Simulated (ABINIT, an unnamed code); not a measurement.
# BaO (Fm-3m): bands and cutoff in G0W0 with ABINIT, part 2 of 2

What does each rung of G0W0 on BaO (Fm-3m) buy?

ABINIT 10.8.3.22 (patched build); LDA and many-body steps on it, plane waves. Known limits of the many-body steps: not at the basis limit; no spin-orbit coupling; coarse k mesh.

So far. Step 3 (Screening, 4×4×4 mesh, 19 bands, screening to 62.6 eV): Local fields lower ε∞ by 8 %. On a Γ-centred mesh this coarse the value itself is usually too large, while a short band sum pulls it down. Step 4 (19 bands, 62.6 eV): The gap on the mesh goes from 1.80 eV to 3.38 eV, a correction of +1.57 eV.

The database entry behind the starting cell differs from later determinations by our own check (about 0.7 % short), so it need not match the best structure at ambient conditions.

**6. 46 bands, 114.3 eV**

This step: G0W0 on LDA, plane waves, norm-conserving pseudopotentials.

The input, run.abi:

```
acell 3*1.0 Angstrom
rprim 
  -0.000000000000 2.750000000000 2.750000000000
  2.750000000000 -0.000000000000 2.750000000000
  2.750000000000 2.750000000000 -0.000000000000
ntypat 2
znucl 56 8
natom 2
typat 1 2
xred 
  0.000000000000 0.000000000000 0.000000000000
  0.500000000000 0.500000000000 0.500000000000
pp_dirpath "pseudos"
pseudos "Ba.upf, O.upf"
ecut 36
ngkpt 4 4 4
nshiftk 1
shiftk 0 0 0
kptopt 1
chksymbreak 0
istwfk *1
occopt 1
irdwfk 1
optdriver 4
nband 46
gwcalctyp 0
ecutsigx 36
symsigma 1
nkptgw 2
kptgw 
  0.5000000000 0.5000000000 0.0000000000
  0.0000000000 0.0000000000 0.0000000000
bdgw 
  6 10
  6 12
ecuteps 4.2
irdscr 1
ppmodel 1
indata_prefix "in"
outdata_prefix "out"
tmpdata_prefix "tmp"
```

Started as:

```bash
$ abinit run.abi > log
```

Numbers of over 12 decimals in the logs are rounded to 6 here.

The program printed:

```text
.Version 10.8.3.22 of ABINIT. v10.8.2 released Aug 2026.

 Symmetries : space group Fm -3 m (#225); Bravais cF (face-center cubic)
[... echo of the input left out ...]
== DATASET  1 ==================================================================
-   mpi_nproc: 1, omp_nthreads: -1 (-1 if OMP is not activated)

--- !DatasetInfo
iteration_state: {dtset: 1, }
dimensions: {natom: 2, nkpt: 8, mband: 46, nsppol: 1, nspinor: 1, nspden: 1, mpw: 2914, }
cutoff_energies: {ecut:  36.0, pawecutdg:  -1.0, }
electrons: {nelect:   1.60000000E+01, charge:   0.00000000E+00, occopt:   1.00000000E+00, tsmear:   1.00000000E-02, }

 SIGMA: Calculation of the GW corrections

 Based on a program developped by R.W. Godby, V. Olevano, G. Onida, and L. Reining.
 Incorporated in ABINIT by V. Olevano, G.-M. Rignanese, and M. Torrent.
.Using double precision arithmetic ; gwpc =  8

[... cell and pseudopotentials left out ...]
--------------------------------------------------------------------------------

 ==== K-mesh for the wavefunctions ====
 Number of points in the irreducible wedge :     8
[... list of points left out ...]
 Together with 48 symmetry operations and time-reversal symmetry
 yields    64 points in the full Brillouin Zone.

 ==== Q-mesh for screening function ====
 Number of points in the irreducible wedge :     8
[... list of points left out ...]
 Together with 48 symmetry operations and time-reversal symmetry
 yields    64 points in the full Brillouin Zone.

 vcoul_init : cutoff-mode = AUXILIARY_FUNCTION
 q-points for optical limit:   1
     1)      0.000010    0.000020    0.000030
 setmesh: FFT mesh size selected  =    40x   40x   40
          total number of points  =        64000

 Number of electrons calculated from density =   16.0000; Expected =   16.0000
[...]
number of omega for Sigma on real axis              0
 max omega for Sigma on real axis  [eV]           0.00
 zcut for avoiding poles [eV]                     0.10

 EPSILON^-1 parameters (SCR file):
 dimension of the eps^-1 matrix on file            113
 dimension of the eps^-1 matrix used               113
 number of plane-waves for wavefunctions          2891
 number of bands                                    46
 number of q-points in IBZ                           8
 number of frequencies                               2
 number of real frequencies                          1
 number of imag frequencies                          1

 matrix elements of self-energy operator (all in [eV])

 Perturbative Calculation

--- !SelfEnergy_ee
iteration_state: {dtset: 1, }
kpoint     : [   0.500,    0.500,    0.000, ]
spin       : 1
KS_gap     :    1.801
QP_gap     :    3.093
Delta_QP_KS:    1.292
data: !SigmaeeData |
     Band     E0 <VxcDFT>   SigX SigC(E0)      Z dSigC/dE  Sig(E)    E-E0       E
        6   5.226 -18.429 -23.463   4.606   0.770  -0.298 -18.759  -0.329   4.897
        7   5.226 -18.429 -23.463   4.606   0.770  -0.298 -18.759  -0.329   4.897
        8   5.446 -18.417 -23.293   4.442   0.775  -0.290 -18.753  -0.336   5.110
[...]
--- !SelfEnergy_ee
iteration_state: {dtset: 1, }
kpoint     : [   0.000,    0.000,    0.000, ]
spin       : 1
KS_gap     :    3.878
QP_gap     :    5.199
Delta_QP_KS:    1.322
data: !SigmaeeData |
     Band     E0 <VxcDFT>   SigX SigC(E0)      Z dSigC/dE  Sig(E)    E-E0       E
[...]
11  10.087 -10.115  -4.929  -3.749   0.842  -0.188  -8.904   1.210  11.297
       12  10.087 -10.115  -4.929  -3.749   0.842  -0.188  -8.904   1.210  11.297

== END DATASET(S) ==============================================================
================================================================================

 -outvars: echo values of variables after computation  --------
           etotal      0.0000000000E+00
            nband          46
             nkpt           8
          spgroup         225
 [... the other variables as echoed above ...]

 Calculation completed.
```

This step gave:

| Property | Result |
| --- | --- |
| G0W0 gap on the points computed | 3.094 eV |
| starting gap on the mesh | 1.801 eV |
| k of the valence top | 0.5, 0.5, 0 |
| k of the conduction bottom | 0.5, 0.5, 0 |
| Z at the valence top | 0.775 |
| Z at the conduction bottom | 0.847 |
| least direct G0W0 gap on the computed points | 3.094 eV |

Against G0W0 in ABINIT (4×4×4 mesh, 19 bands, screening to 62.6 eV, Godby-Needs plasmon pole), the gap moves by −0.282 eV.

**7. Screening, 4×4×4 mesh, 102 bands, screening to 176.9 eV**

This step: RPA screening on LDA, plane waves, norm-conserving pseudopotentials.

Edit run.abi of step 6 so:

```diff
@@ -23,17 +23,8 @@
 irdwfk 1
-optdriver 4
-nband 46
-gwcalctyp 0
-ecutsigx 36
-symsigma 1
-nkptgw 2
-kptgw 
-  0.5000000000 0.5000000000 0.0000000000
-  0.0000000000 0.0000000000 0.0000000000
-bdgw 
-  6 10
-  6 12
-ecuteps 4.2
-irdscr 1
-ppmodel 1
+optdriver 3
+nband 102
+ecuteps 6.5
+inclvkb 2
+awtr 1
+symchi 1
 indata_prefix "in"
```

Started as:

```bash
$ abinit run.abi > log
```

The program printed:

```text
.Version 10.8.3.22 of ABINIT. v10.8.2 released Aug 2026.

 Symmetries : space group Fm -3 m (#225); Bravais cF (face-center cubic)
[... echo of the input left out ...]
== DATASET  1 ==================================================================
-   mpi_nproc: 1, omp_nthreads: -1 (-1 if OMP is not activated)

--- !DatasetInfo
iteration_state: {dtset: 1, }
dimensions: {natom: 2, nkpt: 8, mband: 102, nsppol: 1, nspinor: 1, nspden: 1, mpw: 2914, }
cutoff_energies: {ecut:  36.0, pawecutdg:  -1.0, }
[...]
--------------------------------------------------------------------------------
[... chi0 elements left out ...]
 For q-point:  0.000010 0.000020 0.000030
  dielectric constant =   4.3411
  dielectric constant without local fields =   4.8318

  Average fulfillment of the sum rule on Im[epsilon] for q-point    1 :     81.48  [%]
[... wings left out ...]
  q-point number  2        q = ( 0.250000, 0.000000, 0.000000) [r.l.u.]
--------------------------------------------------------------------------------
[... chi0 elements left out ...]
  Average fulfillment of the sum rule on Im[epsilon] for q-point    2 :     92.91  [%]

 [... 6 further q-points ...]
```

This step gave:

```yaml
eps_infinity_with_local_fields_on_this_mesh_along_the_program_s_q_direction: 4.341
the_same_without_local_fields: 4.832
plasma_frequency: 23.03 eV
plane_waves_in_the_screening_matrix: 229
```

**8. 102 bands, 176.9 eV**

This step: G0W0 on LDA, plane waves, norm-conserving pseudopotentials.

Edit run.abi of step 7 so:

```diff
@@ -23,8 +23,17 @@
 irdwfk 1
-optdriver 3
+optdriver 4
 nband 102
+gwcalctyp 0
+ecutsigx 36
+symsigma 1
+nkptgw 2
+kptgw 
+  0.5000000000 0.5000000000 0.0000000000
+  0.0000000000 0.0000000000 0.0000000000
+bdgw 
+  6 10
+  6 12
 ecuteps 6.5
-inclvkb 2
-awtr 1
-symchi 1
+irdscr 1
+ppmodel 1
 indata_prefix "in"
```

Started as:

```bash
$ abinit run.abi > log
```

The program printed:

```text
.Version 10.8.3.22 of ABINIT. v10.8.2 released Aug 2026.

 Symmetries : space group Fm -3 m (#225); Bravais cF (face-center cubic)
[... echo of the input left out ...]
== DATASET  1 ==================================================================
-   mpi_nproc: 1, omp_nthreads: -1 (-1 if OMP is not activated)

--- !DatasetInfo
iteration_state: {dtset: 1, }
dimensions: {natom: 2, nkpt: 8, mband: 102, nsppol: 1, nspinor: 1, nspden: 1, mpw: 2914, }
cutoff_energies: {ecut:  36.0, pawecutdg:  -1.0, }
[...]
Band     E0 <VxcDFT>   SigX SigC(E0)      Z dSigC/dE  Sig(E)    E-E0       E
[...]
11  10.087 -10.115  -4.929  -4.039   0.839  -0.191  -9.152   0.963  11.050
       12  10.087 -10.115  -4.929  -4.039   0.839  -0.191  -9.152   0.963  11.050

== END DATASET(S) ==============================================================
================================================================================

 -outvars: echo values of variables after computation  --------
           etotal      0.0000000000E+00
            nband         102
             nkpt           8
          spgroup         225
 [... the other variables as echoed above ...]

 Calculation completed.
```

Numbers from this step:

- G0W0 gap on the points computed: 3.174 eV
- starting gap on the mesh: 1.801 eV
- k of the valence top: 0.5, 0.5, 0
- k of the conduction bottom: 0.5, 0.5, 0
- least direct G0W0 gap on the computed points: 3.174 eV

Against G0W0 in ABINIT (4×4×4 mesh, 46 bands, screening to 114.3 eV, Godby-Needs plasmon pole), the gap moves by +0.080 eV.

**9. The runs together**

```
                run   mesh  bands  screening cutoff (eV)  DFT gap (eV)  gap on the mesh (eV)  direct (eV)  ε∞ used
  19 bands, 62.6 eV  4×4×4     19                   62.6         1.801                 3.376        3.376     4.33
 46 bands, 114.3 eV  4×4×4     46                  114.3         1.801                 3.094        3.094     4.35
102 bands, 176.9 eV  4×4×4    102                  176.9         1.801                 3.174        3.174     4.34
```

**10. Summary of results**

* 19 bands, 62.6 eV: 3.376 eV
* 46 bands, 114.3 eV: 3.094 eV
* 102 bands, 176.9 eV: 3.174 eV
* known limits: not at the basis limit; no spin-orbit coupling; coarse k mesh

In words: From the first rung to the last the gap moves by −0.20 eV. The gap turns back along the series, so no limit is drawn from it. In the G0W0 runs levels were corrected at 2 k points alone, so a gap called «on the mesh» is the least over those, and an edge elsewhere would be missed. The 4×4×4 mesh is coarse for this cell, which bears on the long-range parts of exchange and screening. The many-body steps are scalar-relativistic: spin-orbit coupling is not in them.

[Paths, hosts, dates, memory and timing lines, banners, echoed tables and standing remarks are left out of the program output.]

[Logs are printed without paths, hosts, clocks, repeated set-up lines and the standing remarks that a program may print on its own settings, such as how far it seeks lower states.]

[Runs of the session that timed out or met a known fault of the program may be left out.]

[Hosts, paths, dates, database ids (printed as entryN), source tags and the programs' standing remarks are cut or masked in the printed files.]

[G0W0 gaps are taken among the corrected bands and points alone; a level outside them can change the order at an edge.]

[Where the unnamed code stands beside ABINIT at settings called matched, ABINIT's density can come from a denser mesh and the files from another edition; pairs whose starting gaps differed by over 0.03 eV were left out, so agreement reads better than it is.]
